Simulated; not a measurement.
# SrTe (Pm-3m): converging a phonon calculation, part 2 of 4

Wanted: convergence of the phonons of SrTe (Pm-3m) against cost.

DFT LDA, scalar-relativistic, plane waves, PAW.

So far, highest frequency on the path or at a solved wavevector (cm⁻¹): step 3 (phonons on a q mesh) 153; step 4 (q mesh 2×2×2) 153. The relaxed cell has a = 3.965 Å (conventional setting).

In doubt: the program warns that the response may not be converged on this k-mesh, which bears on dielectric and field responses.

## 5. Another q mesh, q mesh 3×3×3

The q mesh is changed to 3×3×3, to see how far the force constants must reach.

File input.yaml:

```yaml
crystal:
  lattice:
    - [3.9650091002, 0.0, 0.0]
    - [0.0, 3.9650091002, 0.0]
    - [0.0, 0.0, 3.9650091002]
  atoms:
    - { symbol: Sr, position: [0.0, 0.0, 0.0] }
    - { symbol: Te, position: [0.5, 0.5, 0.5] }
kpoints:
  mp_grid: { grid: [12, 12, 12] }
hamiltonian:
  xc: lda
scf:
  occupations: { method: gaussian, width: 0.01 }
output:
  eigenvalues: true
phonons:
  method: dfpt
  qmesh: [3, 3, 3]
  temperatures: { t_max: 1000, t_step: 50 }
  qpath:
    path:
      - [[0.0, 0.0, 0.0], [0.0, 0.5, 0.0], [0.5, 0.5, 0.0], [0.0, 0.0, 0.0], [0.5, 0.5, 0.5], [0.0, 0.5, 0.0]]
      - [[0.5, 0.5, 0.5], [0.5, 0.5, 0.0]]
    npoints: 10
```

Command:

```sh
> dft run input.yaml --threads 4 --pin off --max-ram 7168MiB --backend cpu --events-out ev --progress --plain --runs-dir out
```

Numbers of over 12 decimals in the logs are rounded to 6 here.

Output:

```text
[...]
Crystal: 2 atoms, lattice volume = 62.335 Å³
Basis set: ecut = 420 eV, 1213 PW (Γ), exchange–correlation on 54×54×54 points (8 copies of the dense FFT grid, shifted against one another)
Bands: 17, of which v1, the nominal top of the filled ones, is band 13 counted from 1 (12 counted from 0)
Symmetry: 48 space group operations
k-points: 84 of 1728
[...]
optical modes at Γ + LO–TO along q̂ = [0.0000, 1.0000, 0.0000]:
      ω (cm⁻¹)  modes    IR ((D/Å)²/amu)
         83.95      2             7.4197
        146.95      1             3.7099
  optical modes at Γ + LO–TO along q̂ = [0.0000, 0.0000, 1.0000]:
      ω (cm⁻¹)  modes    IR ((D/Å)²/amu)
         83.95      2             7.4197
        146.95      1             3.7099
--- Phonons (arbitrary-q DFPT): 4 irreducible q on the 3×3×3 mesh ---
[...]
interpolated dispersion: 63 rows × 6 modes
[...]
[key lines of the parts left out:]
SCF converged after 9 iterations
Free energy (F): -10274.662936 eV
Fermi energy:    9.729245 eV
```

It took 4.2 min on 4 threads of Arm Neoverse V1, shared host; peak memory 2.4 GiB; 16 min of CPU time.

## 6. Another q mesh, q mesh 6×6×6

The q mesh is changed to 6×6×6, to see how far the force constants must reach.

Changes to input.yaml since step 5:

```diff
@@ -18,3 +18,3 @@
   method: dfpt
-  qmesh: [3, 3, 3]
+  qmesh: [6, 6, 6]
   temperatures: { t_max: 1000, t_step: 50 }
```

Output:

```text
Engine: dft, aarch64-unknown-linux-gnu
Pseudopotentials: kind: paw
Pseudopotential: Sr, paw, valence charge 10, recommended cutoff 420 eV (normal), Sr.paw
Pseudopotential: Te, paw, valence charge 16, recommended cutoff 420 eV (normal), Te.paw
Functional definition: SPW92
  exchange = slater_x
  correlation = pw_c
Crystal: 2 atoms, lattice volume = 62.335 Å³
Basis set: ecut = 420 eV, 1213 PW (Γ), exchange–correlation on 54×54×54 points (8 copies of the dense FFT grid, shifted against one another)
Bands: 17, of which v1, the nominal top of the filled ones, is band 13 counted from 1 (12 counted from 0)
Symmetry: 48 space group operations
k-points: 84 of 1728
Non-local potential: Sr, projectors of the file, l = 0: 3, l = 1: 2, l = 2: 2
Non-local potential: Te, projectors of the file, l = 0: 2, l = 1: 2, l = 2: 2, l = 3: 2
PAW form: soft (Blöchl's): semilocal exchange-correlation on the pseudo side does not see the compensation charge
PAW frozen core: Sr, regenerated for the run's functional, and the local potential with it (the file was generated under x = pbe(κ = 0.804, μ = 0.219515), c = pbe(β = 0.066725))
PAW frozen core: Te, regenerated for the run's functional, and the local potential with it (the file was generated under x = pbe(κ = 0.804, μ = 0.219515), c = pbe(β = 0.066725))
PAW one-centre angular grid: Sr, 110 points (default); XC on 64 Gauss nodes
PAW one-centre angular grid: Te, 590 points (default); XC on 64 Gauss nodes
Initial density: superposition of atomic densities (neutral atoms: chi_scale 0, normalization atom), corrected by the library's trained network
Initial wavefunctions: pseudopotential atomic-orbital guess
Functional: x = slater, c = lda
SCF iter   1: F=—  HF=-10274.662473 eV  |F-HF|=—  |Δ(HF+E_count)|=         —  Δρ=4.64e-3  dr2=4.49e-3  ethr=1.77e-3  ⟨swp⟩=9.2  Hψ=9283  notcnv=0
preconditioner: auto → Resta (q_TF=auto, 2.358 Å⁻¹)  ε∞=4.0  [insulator: Δε(μ)=0.219 eV  Ē_g=7.703 eV  σ=0.010 eV  W_gap=1.00  n_scr=18 (ndim 8)  ℏωp=13.3 eV  f_vac=0.000  D(μ)=0.00/eV (n_scr^D=0)  ε∞_Penn≈4.0]
SCF iter   2: F=—  HF=-10274.662922 eV  |F-HF|=—  |Δ(HF+E_count)|=   4.49e-4  Δρ=2.38e-3  dr2=1.18e-3  ethr=1.73e-5  ⟨swp⟩=3.1  Hψ=3555  notcnv=0
SCF iter   3: F=—  HF=-10274.662946 eV  |F-HF|=—  |Δ(HF+E_count)|=   2.36e-5  Δρ=3.18e-4  dr2=5.51e-5  ethr=4.53e-6  ⟨swp⟩=2.2  Hψ=2821  notcnv=0
SCF iter   4: F=—  HF=-10274.662938 eV  |F-HF|=—  |Δ(HF+E_count)|=   7.60e-6  Δρ=9.49e-5  dr2=5.94e-6  ethr=2.12e-7  ⟨swp⟩=2.0  Hψ=2520  notcnv=0
SCF iter   5: F=—  HF=-10274.662939 eV  |F-HF|=—  |Δ(HF+E_count)|=   6.34e-7  Δρ=2.22e-5  dr2=4.68e-7  ethr=2.29e-8  ⟨swp⟩=2.8  Hψ=2560  notcnv=0
SCF iter   6: F=—  HF=-10274.662936 eV  |F-HF|=—  |Δ(HF+E_count)|=   2.55e-6  Δρ=7.99e-6  dr2=6.89e-8  ethr=1.80e-9  ⟨swp⟩=2.0  Hψ=1627  notcnv=0
[...]
SCF 3 converged in 3 iterations: F = -10274.662936 eV  dr2 = 7.24e-12
NSCF: frozen V_eff on 42 k-points
DFPT response loops at Γ: preconditioner auto → Resta (q_TF=auto, 2.358 Å⁻¹)  ε∞=17.3 (no band partly filled); β = 1.00, the filter's whole step (`scf.mixing.beta` (0.50) is not read by the response loops at its default; to damp them type it under 1.00, their step now; it binds the ground state too); Broyden in place of MSR1
k-points: 405 of 4096 (irreducible under 8 space group operations, time reversal used)
[...]
SCF 4 converged in 4 iterations: F = -10274.663087 eV  dr2 = 6.61e-11
NSCF: frozen V_eff on 27 k-points
DFPT response loops at Γ: mixed as the last ones told, above
WARN: field response: the 16×16×16 k-mesh looks too coarse for the field response at k = (0.0000, 0.0000, 0.0000), direct gap 1.337 eV: take ε∞, Z* and everything formed from them as unconverged in the mesh. The response there varies over an interband length of 4.67 Å as this mesh's differences read it, which a coarse mesh reads short; the mesh's real-space period, 63.4 Å, is under 14 times that, 65.4 Å: inside a basis, on 16×16×16 points, no mesh in reach settles the response, and the basis was left for a k-mesh; the unit cell's calculation goes to no denser one, since its bounds end there (phonons.dielectric has them); [rest of the remark cut]
NSCF: frozen V_eff on 84 k-points
WARN: eigensolver did not converge in 4 slots of this pass, the one above among them; of largest residual over every band (k=1): 1 band(s) unlocked (lowest unlocked band 16, counted from 0; max residual 2.54e-4 eV among the unlocked bands, 2.54e-4 eV over every band); of lowest unlocked band (k=1): band 16
NSCF: frozen V_eff on 196 k-points
DFPT response loops at q = (0, 0, 0) (fractional): mixed as the last ones told, above
NSCF: frozen V_eff on 1176 k-points
DFPT response loops at q = (0, 0, 0.166667) (fractional): mixed as the last ones told, above
NSCF: frozen V_eff on 1176 k-points
DFPT response loops at q = (0, 0, 0.333333) (fractional): mixed as the last ones told, above
NSCF: frozen V_eff on 686 k-points
DFPT response loops at q = (0, 0, -0.5) (fractional): mixed as the last ones told, above
NSCF: frozen V_eff on 2016 k-points
DFPT response loops at q = (0, 0.166667, 0.166667) (fractional): mixed as the last ones told, above
[...]
DFPT response loops at q = (0, 0.166667, 0.333333) (fractional): mixed as the last ones told, above
[...]
DFPT response loops at q = (0, 0.166667, -0.5) (fractional): mixed as the last ones told, above
[...]
DFPT response loops at q = (0, 0.333333, 0.333333) (fractional): mixed as the last ones told, above
[...]
NSCF: frozen V_eff on 2016 k-points
DFPT response loops at q = (0.166667, 0.166667, -0.5) (fractional): mixed as the last ones told, above
NSCF: frozen V_eff on 3456 k-points
DFPT response loops at q = (0.166667, 0.333333, 0.333333) (fractional): mixed as the last ones told, above
NSCF: frozen V_eff on 2016 k-points
DFPT response loops at q = (0.166667, 0.333333, -0.5) (fractional): mixed as the last ones told, above
NSCF: frozen V_eff on 1176 k-points
DFPT response loops at q = (0.166667, -0.5, -0.5) (fractional): mixed as the last ones told, above
```

It took 22 min on 4 threads; peak memory 3.9 GiB.

The run was cut off at the time limit after its SCF cycle had converged; no result of it is taken.

The program's message: “Warning: RAYON”

## 7. Another k mesh, k-mesh 4×4×4, q mesh 2×2×2

The k mesh is changed to 4×4×4 on a small fixed q mesh, to find the coarsest that serves.

Changes to input.yaml since step 6:

```diff
@@ -9,3 +9,3 @@
 kpoints:
-  mp_grid: { grid: [12, 12, 12] }
+  mp_grid: { grid: [4, 4, 4] }
 hamiltonian:
@@ -18,3 +18,3 @@
   method: dfpt
-  qmesh: [6, 6, 6]
+  qmesh: [2, 2, 2]
   temperatures: { t_max: 1000, t_step: 50 }
```

Output:

```text
[...]
Crystal: 2 atoms, lattice volume = 62.335 Å³
Basis set: ecut = 420 eV, 1213 PW (Γ), exchange–correlation on 54×54×54 points (8 copies of the dense FFT grid, shifted against one another)
Bands: 17, of which v1, the nominal top of the filled ones, is band 13 counted from 1 (12 counted from 0)
Symmetry: 48 space group operations
k-points: 10 of 64
[...]
SCF iter   1: F=—  HF=-10274.582825 eV  |F-HF|=—  |Δ(HF+E_count)|=         —  Δρ=4.85e-3  dr2=8.10e-3  ethr=1.77e-3  ⟨swp⟩=9.0  Hψ=1101  notcnv=0
[...]
SCF iter   9: F=-10274.580868 eV  HF=-10274.580868 eV  |F-HF|=7.28e-12  |Δ(HF+E_count)|=  4.00e-11  Δρ=6.95e-8  dr2=7.05e-12  ethr=1.00e-12  ⟨swp⟩=5.7  Hψ=885  notcnv=0
SCF 1 converged in 9 iterations: F = -10274.580868 eV  dr2 = 7.05e-12
[...]
SCF iter   4: F=-10274.580868 eV  HF=-10274.580868 eV  |F-HF|=0.00e0  |Δ(HF+E_count)|=  1.82e-11  Δρ=1.19e-7  dr2=4.91e-12  ethr=1.00e-12  ⟨swp⟩=1.1  Hψ=381  notcnv=0
SCF 2 converged in 4 iterations: F = -10274.580868 eV  dr2 = 4.91e-12
k-points: 18 of 64 (irreducible under 8 space group operations, time reversal used)
[...]
SCF iter   3: F=-10274.580868 eV  HF=-10274.580868 eV  |F-HF|=3.64e-12  |Δ(HF+E_count)|=  3.64e-12  Δρ=1.13e-7  dr2=5.53e-12  ethr=1.00e-12  ⟨swp⟩=1.0  Hψ=684  notcnv=0
SCF 3 converged in 3 iterations: F = -10274.580868 eV  dr2 = 5.53e-12
[...]
k-points: 75 of 512 (irreducible under 8 space group operations, time reversal used)
[...]
SCF iter   1: F=—  HF=-10274.661327 eV  |F-HF|=—  |Δ(HF+E_count)|=         —  Δρ=1.23e-3  dr2=2.10e-3  ethr=5.38e-6  ⟨swp⟩=3.0  Hψ=9511  notcnv=0  defer=139
eigensolver tolerance schedule calibrated: the retry pair's looser diagonalisation under-reported the residual by θ = 0.33 (0.12/decade); ethr = c·dr2/N_el runs at the constant in force after the calibration composes with the one it found (an armed cap, an earlier calibration), c = 6.9e-2
[...]
SCF iter   2: F=—  HF=-10274.660843 eV  |F-HF|=—  |Δ(HF+E_count)|=   4.85e-4  Δρ=6.24e-4  dr2=4.59e-4  ethr=5.38e-6  ⟨swp⟩=2.1  Hψ=1673  notcnv=0  defer=142
[...]
SCF iter   7: F=-10274.660739 eV  HF=-10274.660739 eV  |F-HF|=0.00e0  |Δ(HF+E_count)|=  3.64e-12  Δρ=1.64e-7  dr2=1.62e-11  ethr=1.00e-12  ⟨swp⟩=6.6  Hψ=5636  notcnv=0
SCF 4 converged in 7 iterations: F = -10274.660739 eV  dr2 = 1.62e-11
[...]
k-points: 196 of 1728 (irreducible under 8 space group operations, time reversal used)
[...]
SCF iter   5: F=-10274.662936 eV  HF=-10274.662936 eV  |F-HF|=5.82e-11  |Δ(HF+E_count)|=   1.76e-9  Δρ=4.34e-7  dr2=8.52e-11  ethr=1.00e-12  ⟨swp⟩=6.6  Hψ=18100  notcnv=0
SCF 5 converged in 5 iterations: F = -10274.662936 eV  dr2 = 8.52e-11
[...]
k-points: 405 of 4096 (irreducible under 8 space group operations, time reversal used)
[...]
SCF iter   4: F=-10274.663087 eV  HF=-10274.663087 eV  |F-HF|=2.00e-11  |Δ(HF+E_count)|=  1.13e-10  Δρ=3.56e-7  dr2=6.98e-11  ethr=1.00e-12  ⟨swp⟩=8.7  Hψ=35190  notcnv=0
SCF 6 converged in 4 iterations: F = -10274.663087 eV  dr2 = 6.98e-11
[...]
DFPT response loops at q = (0, 0, 0) (fractional): preconditioner auto → Resta (q_TF=auto, 2.358 Å⁻¹)  ε∞=19.3 (no band partly filled); β = 1.00, the filter's whole step (`scf.mixing.beta` (0.50) is not read by the response loops at its default; to damp them type it under 1.00, their step now; it binds the ground state too); Broyden in place of MSR1
[...]
SCF converged after 9 iterations
Free energy (F): -10274.580868 eV
[...]
Internal energy: -10274.580868 eV  (E = F + TS)
E sigma→0 (E₀):  -10274.580868 eV
Fermi energy:    9.745467 eV
[...]
--- Band table (eV; the first three rows and the last of 10) ---
  k-point 0: bands = [... 9 lower, -1.8857, 8.8833, 8.8833, 8.8833, 10.1856, 10.1856, 11.5770, 14.3515]
  k-point 1: bands = [... 9 lower, -1.4897, 6.3631, 8.7129, 8.7129, 10.5805, 11.7801, 13.8377, 14.5224]
  k-point 2: bands = [... 9 lower, -1.0196, 4.9127, 8.5382, 8.5382, 11.1654, 14.0555, 14.4506, 14.7160]
  k-point 9: bands = [... 9 lower, -0.2660, 5.9556, 5.9556, 5.9556, 13.0459, 13.0459, 13.0459, 16.1555]
[...]
ASR residual: 7.658e-5 → 0.000e0 eV/Å²; symmetrization residual: 1.158e-6 eV/Å²
  ASR residual per site (eV/Å²): 3.68e-5 7.66e-5
  Γ frequencies (cm⁻¹): 0.00 0.00 0.00 72.36 72.36 72.36
[...]
ε∞ (high-frequency dielectric tensor):
        8.725714    -0.000000    -0.000000
       -0.000000     8.725714     0.000000
       -0.000000     0.000000     8.725714
[...]
Born effective charges Z* (e; rows j = field, columns β = displacement):
    site 0:
         2.89023    0.00000    0.00000
        -0.00000    2.89023    0.00000
        -0.00000    0.00000    2.89023
    site 1:
        -2.89023   -0.00000   -0.00000
         0.00000   -2.89023    0.00000
         0.00000    0.00000   -2.89023
  Z* charge neutrality: 2.347e-5 e pre-enforcement
[...]
optical modes at Γ without the LO–TO term, one row a degenerate level:
      ω (cm⁻¹)  modes    IR ((D/Å)²/amu)
         72.36      3            11.1296
  optical modes at Γ + LO–TO along q̂ = [1.0000, 0.0000, 0.0000]:
      ω (cm⁻¹)  modes    IR ((D/Å)²/amu)
         72.36      2             7.4197
        140.65      1             3.7099
  optical modes at Γ + LO–TO along q̂ = [0.0000, 1.0000, 0.0000]:
      ω (cm⁻¹)  modes    IR ((D/Å)²/amu)
         72.36      2             7.4197
        140.65      1             3.7099
  optical modes at Γ + LO–TO along q̂ = [0.0000, 0.0000, 1.0000]:
      ω (cm⁻¹)  modes    IR ((D/Å)²/amu)
         72.36      2             7.4197
        140.65      1             3.7099
--- Phonons (arbitrary-q DFPT): 4 irreducible q on the 2×2×2 mesh ---
[...]
interpolated dispersion: 63 rows × 6 modes
[...]
```

Wall time 69 s (4 threads); peak memory 1.6 GiB.

The run finished; it serves as a test, and its numbers are not taken as the result.

## 8. Another k mesh, k-mesh 6×6×6, q mesh 2×2×2

The k mesh is changed to 6×6×6 on a small fixed q mesh, to find the coarsest that serves.

Changes to input.yaml since step 7:

```diff
@@ -9,3 +9,3 @@
 kpoints:
-  mp_grid: { grid: [4, 4, 4] }
+  mp_grid: { grid: [6, 6, 6] }
 hamiltonian:
```

Output:

```text
[...]
Crystal: 2 atoms, lattice volume = 62.335 Å³
Basis set: ecut = 420 eV, 1213 PW (Γ), exchange–correlation on 54×54×54 points (8 copies of the dense FFT grid, shifted against one another)
Bands: 17, of which v1, the nominal top of the filled ones, is band 13 counted from 1 (12 counted from 0)
Symmetry: 48 space group operations
k-points: 20 of 216
[...]
SCF iter   1: F=—  HF=-10274.651095 eV  |F-HF|=—  |Δ(HF+E_count)|=         —  Δρ=4.67e-3  dr2=4.90e-3  ethr=1.77e-3  ⟨swp⟩=9.3  Hψ=2193  notcnv=0
[...]
SCF iter   9: F=-10274.651509 eV  HF=-10274.651509 eV  |F-HF|=1.82e-12  |Δ(HF+E_count)|=  7.28e-12  Δρ=3.37e-8  dr2=1.49e-12  ethr=1.00e-12  ⟨swp⟩=6.8  Hψ=1572  notcnv=0
SCF 1 converged in 9 iterations: F = -10274.651509 eV  dr2 = 1.49e-12
[...]
SCF iter   4: F=-10274.651509 eV  HF=-10274.651509 eV  |F-HF|=3.64e-12  |Δ(HF+E_count)|=  7.28e-12  Δρ=1.38e-7  dr2=6.86e-12  ethr=1.00e-12  ⟨swp⟩=1.5  Hψ=439  notcnv=0
SCF 2 converged in 4 iterations: F = -10274.651509 eV  dr2 = 6.86e-12
k-points: 40 of 216 (irreducible under 8 space group operations, time reversal used)
[...]
SCF iter   3: F=-10274.651509 eV  HF=-10274.651509 eV  |F-HF|=0.00e0  |Δ(HF+E_count)|=  5.46e-12  Δρ=1.45e-7  dr2=6.83e-12  ethr=1.00e-12  ⟨swp⟩=1.0  Hψ=1520  notcnv=0
SCF 3 converged in 3 iterations: F = -10274.651509 eV  dr2 = 6.83e-12
[...]
k-points: 196 of 1728 (irreducible under 8 space group operations, time reversal used)
[...]
SCF iter   6: F=-10274.662936 eV  HF=-10274.662936 eV  |F-HF|=1.46e-11  |Δ(HF+E_count)|=  5.73e-10  Δρ=1.97e-7  dr2=1.81e-11  ethr=1.00e-12  ⟨swp⟩=7.5  Hψ=15724  notcnv=0
SCF 4 converged in 6 iterations: F = -10274.662936 eV  dr2 = 1.81e-11
[...]
k-points: 405 of 4096 (irreducible under 8 space group operations, time reversal used)
[...]
SCF iter   4: F=-10274.663087 eV  HF=-10274.663087 eV  |F-HF|=1.82e-11  |Δ(HF+E_count)|=  8.55e-11  Δρ=3.53e-7  dr2=6.77e-11  ethr=1.00e-12  ⟨swp⟩=8.7  Hψ=35133  notcnv=0
SCF 5 converged in 4 iterations: F = -10274.663087 eV  dr2 = 6.77e-11
[...]
SCF converged after 9 iterations
Free energy (F): -10274.651509 eV
[...]
Internal energy: -10274.651509 eV  (E = F + TS)
E sigma→0 (E₀):  -10274.651509 eV
Fermi energy:    9.732891 eV
[...]
--- Band table (eV; the first three rows and the last of 20) ---
  k-point 0: bands = [... 9 lower, -1.9141, 8.8599, 8.8599, 8.8599, 10.1882, 10.1882, 11.5690, 14.3601]
  k-point 1: bands = [... 9 lower, -1.7232, 7.2811, 8.7766, 8.7766, 10.3717, 11.0950, 12.8826, 14.4435]
  k-point 2: bands = [... 9 lower, -1.2970, 5.5860, 8.6057, 8.6057, 10.8403, 12.6195, 14.5674, 14.6259]
  k-point 19: bands = [... 9 lower, -0.3013, 5.9401, 5.9401, 5.9401, 13.0439, 13.0439, 13.0439, 16.1695]
[...]
ASR residual: 5.683e-5 → 0.000e0 eV/Å²; symmetrization residual: 4.238e-6 eV/Å²
  ASR residual per site (eV/Å²): 2.33e-5 5.68e-5
  Γ frequencies (cm⁻¹): 0.00 0.00 0.00 81.44 81.44 81.44
[...]
ε∞ (high-frequency dielectric tensor):
        8.725715    -0.000000    -0.000000
        0.000000     8.725715     0.000000
        0.000000     0.000000     8.725715
[...]
Born effective charges Z* (e; rows j = field, columns β = displacement):
    site 0:
         2.89023    0.00000   -0.00000
        -0.00000    2.89023    0.00000
        -0.00000    0.00000    2.89023
    site 1:
        -2.89023   -0.00000    0.00000
         0.00000   -2.89023    0.00000
         0.00000    0.00000   -2.89023
  Z* charge neutrality: 2.342e-5 e pre-enforcement
[...]
optical modes at Γ without the LO–TO term, one row a degenerate level:
      ω (cm⁻¹)  modes    IR ((D/Å)²/amu)
         81.44      3            11.1296
  optical modes at Γ + LO–TO along q̂ = [1.0000, 0.0000, 0.0000]:
      ω (cm⁻¹)  modes    IR ((D/Å)²/amu)
         81.44      2             7.4197
        145.53      1             3.7099
  optical modes at Γ + LO–TO along q̂ = [0.0000, 1.0000, 0.0000]:
      ω (cm⁻¹)  modes    IR ((D/Å)²/amu)
         81.44      2             7.4197
        145.53      1             3.7099
  optical modes at Γ + LO–TO along q̂ = [0.0000, 0.0000, 1.0000]:
      ω (cm⁻¹)  modes    IR ((D/Å)²/amu)
         81.44      2             7.4197
        145.53      1             3.7099
--- Phonons (arbitrary-q DFPT): 4 irreducible q on the 2×2×2 mesh ---
[...]
interpolated dispersion: 63 rows × 6 modes
[...]
```

Elapsed: 76 s, on 4 threads; peak memory 1.6 GiB.

The run finished; it serves as a test, and its numbers are not taken as the result.

## 9. Another k mesh, k-mesh 8×8×8, q mesh 2×2×2

The k mesh is changed to 8×8×8 on a small fixed q mesh, to find the coarsest that serves.

Changes to input.yaml since step 8:

```diff
@@ -9,3 +9,3 @@
 kpoints:
-  mp_grid: { grid: [6, 6, 6] }
+  mp_grid: { grid: [8, 8, 8] }
 hamiltonian:
```

Output:

```text
[...]
Crystal: 2 atoms, lattice volume = 62.335 Å³
Basis set: ecut = 420 eV, 1213 PW (Γ), exchange–correlation on 54×54×54 points (8 copies of the dense FFT grid, shifted against one another)
Bands: 17, of which v1, the nominal top of the filled ones, is band 13 counted from 1 (12 counted from 0)
Symmetry: 48 space group operations
k-points: 35 of 512
[...]
optical modes at Γ + LO–TO along q̂ = [0.0000, 1.0000, 0.0000]:
      ω (cm⁻¹)  modes    IR ((D/Å)²/amu)
         83.25      2             7.4197
        146.55      1             3.7099
  optical modes at Γ + LO–TO along q̂ = [0.0000, 0.0000, 1.0000]:
      ω (cm⁻¹)  modes    IR ((D/Å)²/amu)
         83.25      2             7.4197
        146.55      1             3.7099
--- Phonons (arbitrary-q DFPT): 4 irreducible q on the 2×2×2 mesh ---
[...]
interpolated dispersion: 63 rows × 6 modes
[...]
[key lines of the parts left out:]
SCF converged after 9 iterations
Free energy (F): -10274.660739 eV
Fermi energy:    9.730220 eV
```

Run time: 94 s. Hardware: 4 threads; peak memory 1.6 GiB; 6 min of CPU time.

Frequencies (cm⁻¹) solved at each irreducible wavevector; negative means imaginary. Frequencies by wavevector, by row:

```csv
q in reciprocal lattice units,star,mode 1,mode 2,mode 3,mode 4,mode 5,mode 6
0 0 0,1,0,0,0,83.2,83.2,83.2
0 0 -0.5,3,47.7,47.7,50.6,50.6,113.7,153
0 -0.5 -0.5,3,-68.1,40.6,81.4,81.4,116,116
-0.5 -0.5 -0.5,1,88.8,88.8,88.8,107.2,107.2,107.2
```

The highest optical mode at the zone centre (no LO-TO term) is 83.2 cm⁻¹, -0.7 cm⁻¹ against the base run.

(Part 2 of 4 ends here.)

[Logs are printed without paths, hosts, clocks, repeated set-up lines and the standing remarks that a program may print on its own settings, such as how far it seeks lower states.]

[Hosts, paths, dates, database ids (printed as entryN), source tags and the programs' standing remarks are cut or masked in the printed files.]
